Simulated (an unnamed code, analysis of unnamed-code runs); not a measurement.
# Does Pb_Sr go to the (001) surface of SrClF?, part 2 of 2

How does the energy of Pb_Sr change with depth under the (001) face of SrClF? Model: a cell of 48 host atoms with 1 Sr taken out and 1 Pb put in, a symmetric slab with vacuum.

unnamed code; plane-wave PAW DFT, PBEsol; a slab with vacuum, neutral defects.

So far. Step 2 (The clean slab): On a dense mesh the slab's energy differs by under 1 meV an atom, so the sampling is kept; the layers are compared at one sampling, where most of this error should cancel, which was not tested. Step 3 (Does the supercell reconstruct?): Atoms end at most 0.01 Å from the small cell's positions, so the small cell's structure is at least a local minimum.

## (4) The defect, layer by layer

Level of this step: plane-wave PAW DFT, PBEsol, periodic cell with vacuum; relaxation of a neutral defect in a slab (unnamed code).

Each layer's defect is relaxed from random displacements. Layer 1 is shown in full.

layer1_M0.relax/input.yaml

```yaml
crystal:
  lattice:
    - [8.259254, 0.0, 0.0]
    - [0.0, 8.259254, 0.0]
    - [0.0, 0.0, 25.0]
  atoms:
    - { symbol: Sr, position: [0.49975798, 0.24971657, 0.30906443] }
    - { symbol: Sr, position: [0.250332, 0.50006436, 0.41802424] }
    - { symbol: Sr, position: [0.50058711, 0.24995382, 0.58167174] }
    - { symbol: Sr, position: [0.25069006, 0.49994313, 0.69064543] }
    - { symbol: Cl, position: [0.25003365, 0.50033707, 0.26445854] }
    - { symbol: Cl, position: [0.500592, 0.24976447, 0.46034574] }
    - { symbol: Cl, position: [0.25068298, 0.49983348, 0.53934936] }
    - { symbol: Cl, position: [0.50066235, 0.25036179, 0.73535283] }
    - { symbol: F, position: [0.25023026, 0.25004175, 0.363596] }
    - { symbol: F, position: [0.50021776, 0.49994422, 0.36358167] }
    - { symbol: F, position: [0.25070157, 0.24998088, 0.63620217] }
    - { symbol: F, position: [0.50075141, 0.50005998, 0.6361775] }
    - { symbol: Sr, position: [0.50052391, 0.75010374, 0.30905825] }
    - { symbol: Sr, position: [0.25007787, 0.99997969, 0.41814105] }
    - { symbol: Sr, position: [0.50075201, 0.74975082, 0.58162772] }
    - { symbol: Sr, position: [0.2506052, 1.00007521, 0.69067077] }
    - { symbol: Cl, position: [0.25049247, 1.00057661, 0.26433572] }
    - { symbol: Cl, position: [0.50027985, 0.75018215, 0.46032248] }
    - { symbol: Cl, position: [0.25053532, 1.00010456, 0.53941516] }
    - { symbol: Cl, position: [0.50160723, 0.75057132, 0.73540727] }
    - { symbol: F, position: [0.25033304, 0.75019987, 0.36355608] }
    - { symbol: F, position: [0.50023498, 1.00006157, 0.3635567] }
    - { symbol: F, position: [0.25097379, 0.75002673, 0.63615046] }
    - { symbol: F, position: [0.50082289, 0.99994746, 0.6361819] }
    - { symbol: Sr, position: [0.99991263, 0.24993997, 0.30904386] }
    - { symbol: Sr, position: [0.75017057, 0.49993231, 0.41803312] }
    - { symbol: Sr, position: [1.00042353, 0.24994809, 0.58168151] }
    - { symbol: Pb, position: [0.75089122, 0.49980688, 0.69070286] }
    - { symbol: Cl, position: [0.75040089, 0.50018925, 0.26442466] }
    - { symbol: Cl, position: [1.00011798, 0.24987115, 0.46037668] }
    - { symbol: Cl, position: [0.75044343, 0.50013104, 0.53937193] }
    - { symbol: Cl, position: [1.00058027, 0.25021183, 0.73529824] }
    - { symbol: F, position: [0.75029947, 0.2499059, 0.36349879] }
    - { symbol: F, position: [1.0002155, 0.50008044, 0.36360648] }
    - { symbol: F, position: [0.75061801, 0.25003769, 0.63615675] }
    - { symbol: F, position: [1.00087812, 0.50003257, 0.63615661] }
    - { symbol: Sr, position: [1.00040181, 0.74998921, 0.30908321] }
    - { symbol: Sr, position: [0.75012057, 1.00001963, 0.41814496] }
    - { symbol: Sr, position: [1.0007852, 0.7500318, 0.58164568] }
    - { symbol: Sr, position: [0.75043204, 0.99955074, 0.69067452] }
    - { symbol: Cl, position: [0.75007906, 0.99988935, 0.26427667] }
    - { symbol: Cl, position: [1.00047177, 0.75010471, 0.46032419] }
    - { symbol: Cl, position: [0.75058066, 0.99970643, 0.53944737] }
    - { symbol: Cl, position: [1.00153256, 0.75017071, 0.73533509] }
    - { symbol: F, position: [0.750229, 0.75014612, 0.36360611] }
    - { symbol: F, position: [1.00029338, 1.00008904, 0.36350508] }
    - { symbol: F, position: [0.75092738, 0.74982968, 0.63620612] }
    - { symbol: F, position: [1.00069035, 0.99995332, 0.63618841] }
basis:
  ecutwfc: 420
  xc_grid: 2
hamiltonian:
  xc: pbesol
kpoints:
  mp_grid: { grid: [2, 2, 1] }
scf:
  occupations: { method: fermi_dirac, width: 0.01 }
  max_iter: 80
output:
  forces: true
relax:
  f_tol: 0.03
  max_steps: 90
  random_displacement: { amplitude: 0.05, seed: 630 }
```

On the command line:

```
$ dft run input.yaml --threads 4 --pin off --max-ram 18841MiB --backend cpu --events-out ev --progress --plain --runs-dir out
```

Numbers of over 12 decimals in the logs are rounded to 6 here.

Log:

```text
[...]
Crystal: 48 atoms, lattice volume = 1705.382 Å³
Basis set: ecut = 420 eV, 33323 PW (Γ), exchange–correlation on 120×120×360 points (8 copies of the dense FFT grid, shifted against one another)
Bands: 242, of which v1, the nominal top of the filled ones, is band 194 counted from 1 (193 counted from 0)
Symmetry: 1 space group operations
k-points: 4
[...]
SCF iter   1: F=—  HF=-94024.463868 eV  |F-HF|=—  |Δ(HF+E_count)|=         —  Δρ=7.13e-3  dr2=6.68e-1  ethr=1.77e-3  ⟨swp⟩=12.8  Hψ=6477  notcnv=0  defer=93
[...]
SCF iter   6: F=-94024.292099 eV  HF=-94024.292096 eV  |F-HF|=2.34e-6  |Δ(HF+E_count)|=   7.92e-6  Δρ=2.51e-5  dr2=6.51e-6  ethr=5.80e-9  ⟨swp⟩=5.0  Hψ=3636  notcnv=0
SCF 1 converged in 6 iterations: F = -94024.292099 eV  dr2 = 6.51e-6
[...]
relax step   1: F+E_penalty+E_count = -94024.29209852 eV  Δ(F+E_penalty+E_count) = +0.000e0 eV  max|allowed force component| = 5.819e-1 eV/Å  Δτ_max = 0.0000 Å  (6 SCF iters, dr2 threshold 2.25e-5 eV, accepted)
[...]
relax step   2: F+E_penalty+E_count = -94024.43672212 eV  Δ(F+E_penalty+E_count) = -1.446e-1 eV  max|allowed force component| = 3.474e-1 eV/Å  Δτ_max = 0.1584 Å  (6 SCF iters, dr2 threshold 2.12e-5 eV, accepted)
[...]
relax step   4: F+E_penalty+E_count = -94024.54528080 eV  Δ(F+E_penalty+E_count) = -2.228e-3 eV  max|allowed force component| = 1.028e-2 eV/Å  Δτ_max = 0.0163 Å  (6 SCF iters, accepted)
SCF converged after 6 iterations
Free energy (F): -94024.545281 eV
[...]
Internal energy: -94024.545281 eV  (E = F + TS)
E sigma→0 (E₀):  -94024.545281 eV
Fermi energy:    1.906508 eV
[...]
--- Forces (eV/Å), atoms counted from 1 ---
  atom   1  Sr    -0.00060608     0.00212456     0.00220158
  atom   2  Sr    -0.00087291     0.00165753     0.00847428
  [... 5 atoms left out ...]
  atom   8  Cl    -0.00151412    -0.00147787     0.00457005
  [... 3 atoms left out ...]
  atom  12  F     -0.00195433     0.00076098     0.00096751
  [... 7 atoms left out ...]
  atom  20  Cl    -0.00128581     0.00086245     0.00532796
  [... 7 atoms left out ...]
  atom  28  Pb    -0.00150343    -0.00115039     0.00188568
  [... 2 atoms left out ...]
  atom  31  Cl     0.00091477     0.00018478    -0.01027756
  atom  32  Cl     0.00151435    -0.00104414     0.00307803
  [... 2 atoms left out ...]
  atom  35  F     -0.00003270    -0.00107334     0.00170465
  atom  36  F      0.00154466     0.00026199     0.00158433
  [... 7 atoms left out ...]
  atom  44  Cl     0.00114154     0.00183211     0.00461517
  [... 2 atoms left out ...]
  atom  47  F     -0.00053371     0.00199304     0.00150651
  [... 1 atom left out ...]
  max |Σ_I F_I| component: 4.30e-5 eV/Å
--- Relaxed structure (4 steps of the walk, 4 accepted, 0 SCFs on fresh bases) ---
  F+E_penalty+E_count = -94024.54528080 eV   max|allowed force component| = 1.028e-2 eV/Å
  atoms:
    - { symbol: Sr, position: [0.500492, 0.250111, 0.308800] }
    - { symbol: Sr, position: [0.250520, 0.500147, 0.417890] }
    [... 5 atoms left out ...]
    - { symbol: Cl, position: [0.498068, 0.247261, 0.735607] }
    [... 3 atoms left out ...]
    - { symbol: F, position: [0.502295, 0.500315, 0.636418] }
    [... 7 atoms left out ...]
    - { symbol: Cl, position: [0.498092, 0.753380, 0.735599] }
    [... 7 atoms left out ...]
    - { symbol: Pb, position: [0.751262, 0.500431, 0.693662] }
    [... 2 atoms left out ...]
    - { symbol: Cl, position: [0.750838, 0.500270, 0.539163] }
    - { symbol: Cl, position: [1.004085, 0.247300, 0.735656] }
    [... 2 atoms left out ...]
    - { symbol: F, position: [0.751101, 0.251540, 0.636415] }
    - { symbol: F, position: [0.999857, 0.500300, 0.636420] }
    [... 7 atoms left out ...]
    - { symbol: Cl, position: [1.004073, 0.753232, 0.735620] }
    [... 2 atoms left out ...]
    - { symbol: F, position: [0.751108, 0.749090, 0.636412] }
    [... 1 atom left out ...]
```

Run time: 91 s. Hardware: 4 threads of Arm Neoverse V2, shared host; peak memory 6.7 GiB; 5.8 min of CPU time.

Relaxation path:

| step | energy less that of the first step (eV) | largest force component (eV/Å) |
| --- | --- | --- |
| 1 | 0.0000 | 0.5819 |
| 2 | -0.1446 | 0.3474 |
| 3 | -0.2510 | 0.0534 |
| 4 | -0.2532 | 0.0103 |

The atoms that moved most (Å, from the sites as typed, ahead of the random displacement, the mean shift of all atoms taken out):

| atom | dx | dy | dz | length |
| --- | --- | --- | --- | --- |
| Pb28 | 0.001 | 0.003 | 0.073 | 0.074 |
| Cl32 | 0.027 | -0.026 | 0.008 | 0.038 |
| Cl20 | -0.031 | 0.021 | 0.004 | 0.038 |
| Cl8 | -0.024 | -0.027 | 0.006 | 0.037 |
| Cl44 | 0.019 | 0.024 | 0.007 | 0.031 |
| Sr40 | 0.003 | 0.005 | 0.015 | 0.016 |
| Sr4 | 0.002 | 0.001 | 0.016 | 0.016 |
| F35 | 0.002 | 0.011 | 0.006 | 0.012 |

Neighbours of Pb28 at the end:

| atom | distance (Å) |
| --- | --- |
| F36 | 2.503 |
| F47 | 2.503 |
| F35 | 2.505 |
| F12 | 2.505 |
| Cl44 | 3.134 |
| Cl32 | 3.136 |
| Cl20 | 3.136 |
| Cl8 | 3.138 |

All relaxations:

| layer | depth (Å) | moment (μB) | outcome | structures computed | largest displacement from the input (Å) | time |
| --- | --- | --- | --- | --- | --- | --- |
| 1 | 1.12 | 0 | converged | 4 | 0.07 | 91 s |
| 2 | 3.84 | 0 | converged | 4 | 0.05 | 91 s |

The relaxation ends 5.3 meV an atom lower than the displaced start, with a largest force component of 0.010 eV/Å.

## (5) Energies and states

Single points on the relaxed structures give the energies, all at one sampling, and show where the defect's states lie.

layer1_M0.point.pbesol/input.yaml

```yaml
crystal:
  lattice:
    - [8.259254, 0.0, 0.0]
    - [0.0, 8.259254, 0.0]
    - [0.0, 0.0, 25.0]
  atoms:
    - { symbol: Sr, position: [0.50049172, 0.25011105, 0.30879966] }
    - { symbol: Sr, position: [0.25052006, 0.50014687, 0.41789014] }
[... 5 atom lines left out ...]
    - { symbol: Cl, position: [0.49806787, 0.24726088, 0.73560735] }
[... 3 atom lines left out ...]
    - { symbol: F, position: [0.5022951, 0.50031456, 0.63641825] }
[... 15 atom lines left out ...]
    - { symbol: Pb, position: [0.75126203, 0.50043121, 0.69366244] }
[... 6 atom lines left out ...]
    - { symbol: F, position: [0.75110072, 0.25153968, 0.63641462] }
    - { symbol: F, position: [0.99985699, 0.50030013, 0.63641959] }
[... 10 atom lines left out ...]
    - { symbol: F, position: [0.75110777, 0.74908977, 0.6364121] }
    - { symbol: F, position: [0.99996402, 1.00034021, 0.6360165] }
basis:
  ecutwfc: 420
  xc_grid: 2
hamiltonian:
  xc: pbesol
kpoints:
  mp_grid: { grid: [2, 2, 1] }
scf:
  occupations: { method: fermi_dirac, width: 0.01 }
  max_iter: 80
output:
  forces: true
  eigenvalues: true
  eigenstates: { localisation: true }
  populations: true
checkpoint:
  write: "../layer1_M0.point.pbesol.run"
  compress: false
  write_wavefunctions: false
  write_every: 100000
```

Log:

```text
[...]
Crystal: 48 atoms, lattice volume = 1705.382 Å³
Basis set: ecut = 420 eV, 33323 PW (Γ), exchange–correlation on 120×120×360 points (8 copies of the dense FFT grid, shifted against one another)
Bands: 242, of which v1, the nominal top of the filled ones, is band 194 counted from 1 (193 counted from 0)
Symmetry: 1 space group operations
[...]
k-points: 4
[...]
SCF iter   1: F=—  HF=-94024.711670 eV  |F-HF|=—  |Δ(HF+E_count)|=         —  Δρ=7.09e-3  dr2=6.54e-1  ethr=1.77e-3  ⟨swp⟩=12.5  Hψ=6349  notcnv=0  defer=73
[...]
SCF iter   8: F=-94024.545281 eV  HF=-94024.545281 eV  |F-HF|=4.07e-8  |Δ(HF+E_count)|=   8.95e-7  Δρ=1.48e-6  dr2=2.66e-8  ethr=2.58e-11  ⟨swp⟩=22.5  Hψ=7766  notcnv=0
SCF 1 converged in 8 iterations: F = -94024.545281 eV  dr2 = 2.66e-8
[...]
SCF converged after 8 iterations
Free energy (F): -94024.545281 eV
[...]
Internal energy: -94024.545281 eV  (E = F + TS)
E sigma→0 (E₀):  -94024.545281 eV
Fermi energy:    1.906455 eV
[...]
--- Forces (eV/Å), atoms counted from 1 ---
  atom   1  Sr    -0.00060429     0.00211915     0.00220275
  atom   2  Sr    -0.00087305     0.00165411     0.00846709
  [... 5 atoms left out ...]
  atom   8  Cl    -0.00151935    -0.00147990     0.00458037
  [... 3 atoms left out ...]
  atom  12  F     -0.00196393     0.00075829     0.00097928
  [... 7 atoms left out ...]
  atom  20  Cl    -0.00129936     0.00085740     0.00533895
  [... 7 atoms left out ...]
  atom  28  Pb    -0.00152233    -0.00116673     0.00185137
  [... 2 atoms left out ...]
  atom  31  Cl     0.00091783     0.00018760    -0.01026025
  atom  32  Cl     0.00151145    -0.00104784     0.00308226
  [... 2 atoms left out ...]
  atom  35  F     -0.00003967    -0.00107862     0.00171884
  atom  36  F      0.00154838     0.00026382     0.00158009
  [... 7 atoms left out ...]
  atom  44  Cl     0.00112941     0.00183262     0.00461922
  [... 2 atoms left out ...]
  atom  47  F     -0.00054187     0.00200255     0.00150703
  [... 1 atom left out ...]
  max |Σ_I F_I| component: 7.16e-5 eV/Å
--- Band table (eV) ---
[...]
[... further k-points left out ...]
--- Löwdin populations: 48 sites ---
  site symbol       q [e]
     0     Sr      8.2923
     1     Sr      8.3238
[...]
7     Cl      7.6516
[...]
11      F      7.6997
[...]
19     Cl      7.6513
[...]
27     Pb     13.0323
  [... 2 atoms left out ...]
    30     Cl      7.6913
    31     Cl      7.6512
  [... 2 atoms left out ...]
    34      F      7.6996
    35      F      7.6993
  [... 7 atoms left out ...]
    43     Cl      7.6509
  [... 2 atoms left out ...]
    46      F      7.6994
  [... 1 atom left out ...]
  spilling = 0.008224 (of n_electrons = 388.000000)
```

The job ended after 52 s (4 threads; peak memory 6.8 GiB).

States next to the filling edge at the first k-point, on the run's own zero (eigenstates.tsv). The participation number counts the atoms that a state is spread over, of 48; bands count from 0.

| spin | band | energy (eV) | occupation | participation | largest share on | share |
| --- | --- | --- | --- | --- | --- | --- |
| both | 188 | -0.867 | 2.00 | 6.9 | Cl17 | 0.25 |
| both | 189 | -0.867 | 2.00 | 4.2 | Cl8 | 0.36 |
| both | 190 | -0.867 | 2.00 | 2.6 | Cl32 | 0.44 |
| both | 191 | -0.863 | 2.00 | 2.5 | Cl41 | 0.47 |
| both | 192 | -0.862 | 2.00 | 2.6 | Cl29 | 0.52 |
| both | 193 | -0.839 | 2.00 | 4.9 | Cl8 | 0.24 |
| both | 194 | 4.375 | 0.00 | 3.4 | Pb28 | 0.52 |
| both | 195 | 4.864 | 0.00 | 4.4 | Pb28 | 0.44 |
| both | 196 | 4.864 | 0.00 | 4.4 | Pb28 | 0.44 |
| both | 197 | 4.985 | 0.00 | 14.9 | Cl17 | 0.11 |
| both | 198 | 5.075 | 0.00 | 30.5 | Sr14 | 0.05 |

Under PBEsol, periodic cell with vacuum at the first k-point of a 2×2×1 Γ-centred mesh, the highest filled state is spread over 5 of 48 atoms, and the lowest empty one, 5.21 eV above it, is spread over 3 of 48 atoms.

Löwdin populations of the atoms near the centre, and their excess over far atoms of the same element, which can also hold differences between inequivalent host sites (the log counts sites from 0):

| atom | distance from the centre (Å) | electrons | excess |
| --- | --- | --- | --- |
| Pb28 | 0.07 | 13.032 | - |
| F35 | 2.46 | 7.700 | -0.073 |
| F12 | 2.46 | 7.700 | -0.073 |
| F36 | 2.46 | 7.699 | -0.074 |
| F47 | 2.47 | 7.699 | -0.074 |
| Cl8 | 3.16 | 7.652 | -0.060 |
| Cl32 | 3.16 | 7.651 | -0.060 |
| Cl20 | 3.16 | 7.651 | -0.060 |

Against the clean slab and Sr (fcc) and Pb (fcc):

| layer | depth (Å) | total moment (μB) | formation energy (eV) | against the deepest layer (eV) |
| --- | --- | --- | --- | --- |
| 1 | 1.12 | 0 | 4.43 | -0.08 |
| 2 | 3.84 | 0 | 4.51 | 0.00 |

## (6) Results

* highest less deepest of the layers obtained (PBEsol): -0.08 eV
* layer of the lowest energy (PBEsol): 1

Under PBEsol Pb_Sr is 0.08 eV lower in layer 1 than in layer 2, 3.8 Å down, so it segregates to the surface. At 600 K the Boltzmann factor between the best layer and the deepest is about 5 a site, entropy of vibration left out. The clean slab's gap at this sampling is 5.76 eV. Limits: neutral states alone; one site a layer, which need not be the same crystallographic site in every layer, at most four layers; one defect on one side of the slab, 8.3 Å from its images and with no dipole correction; the deepest layer of so thin a slab is not yet bulk, and the thickness was not varied; the in-plane lattice is the database's, not relaxed here; no adsorbates, no temperature.

[Logs are printed without paths, hosts, clocks, repeated set-up lines and the standing remarks that a program may print on its own settings, such as how far it seeks lower states.]

[Hosts, paths, dates, database ids (printed as entryN), source tags and the programs' standing remarks are cut or masked in the printed files.]

[Maps of the electrostatic potential energy from the unnamed code leave out the sawtooth potential of an applied field or a dipole correction, so their vacuum need not be flat.]
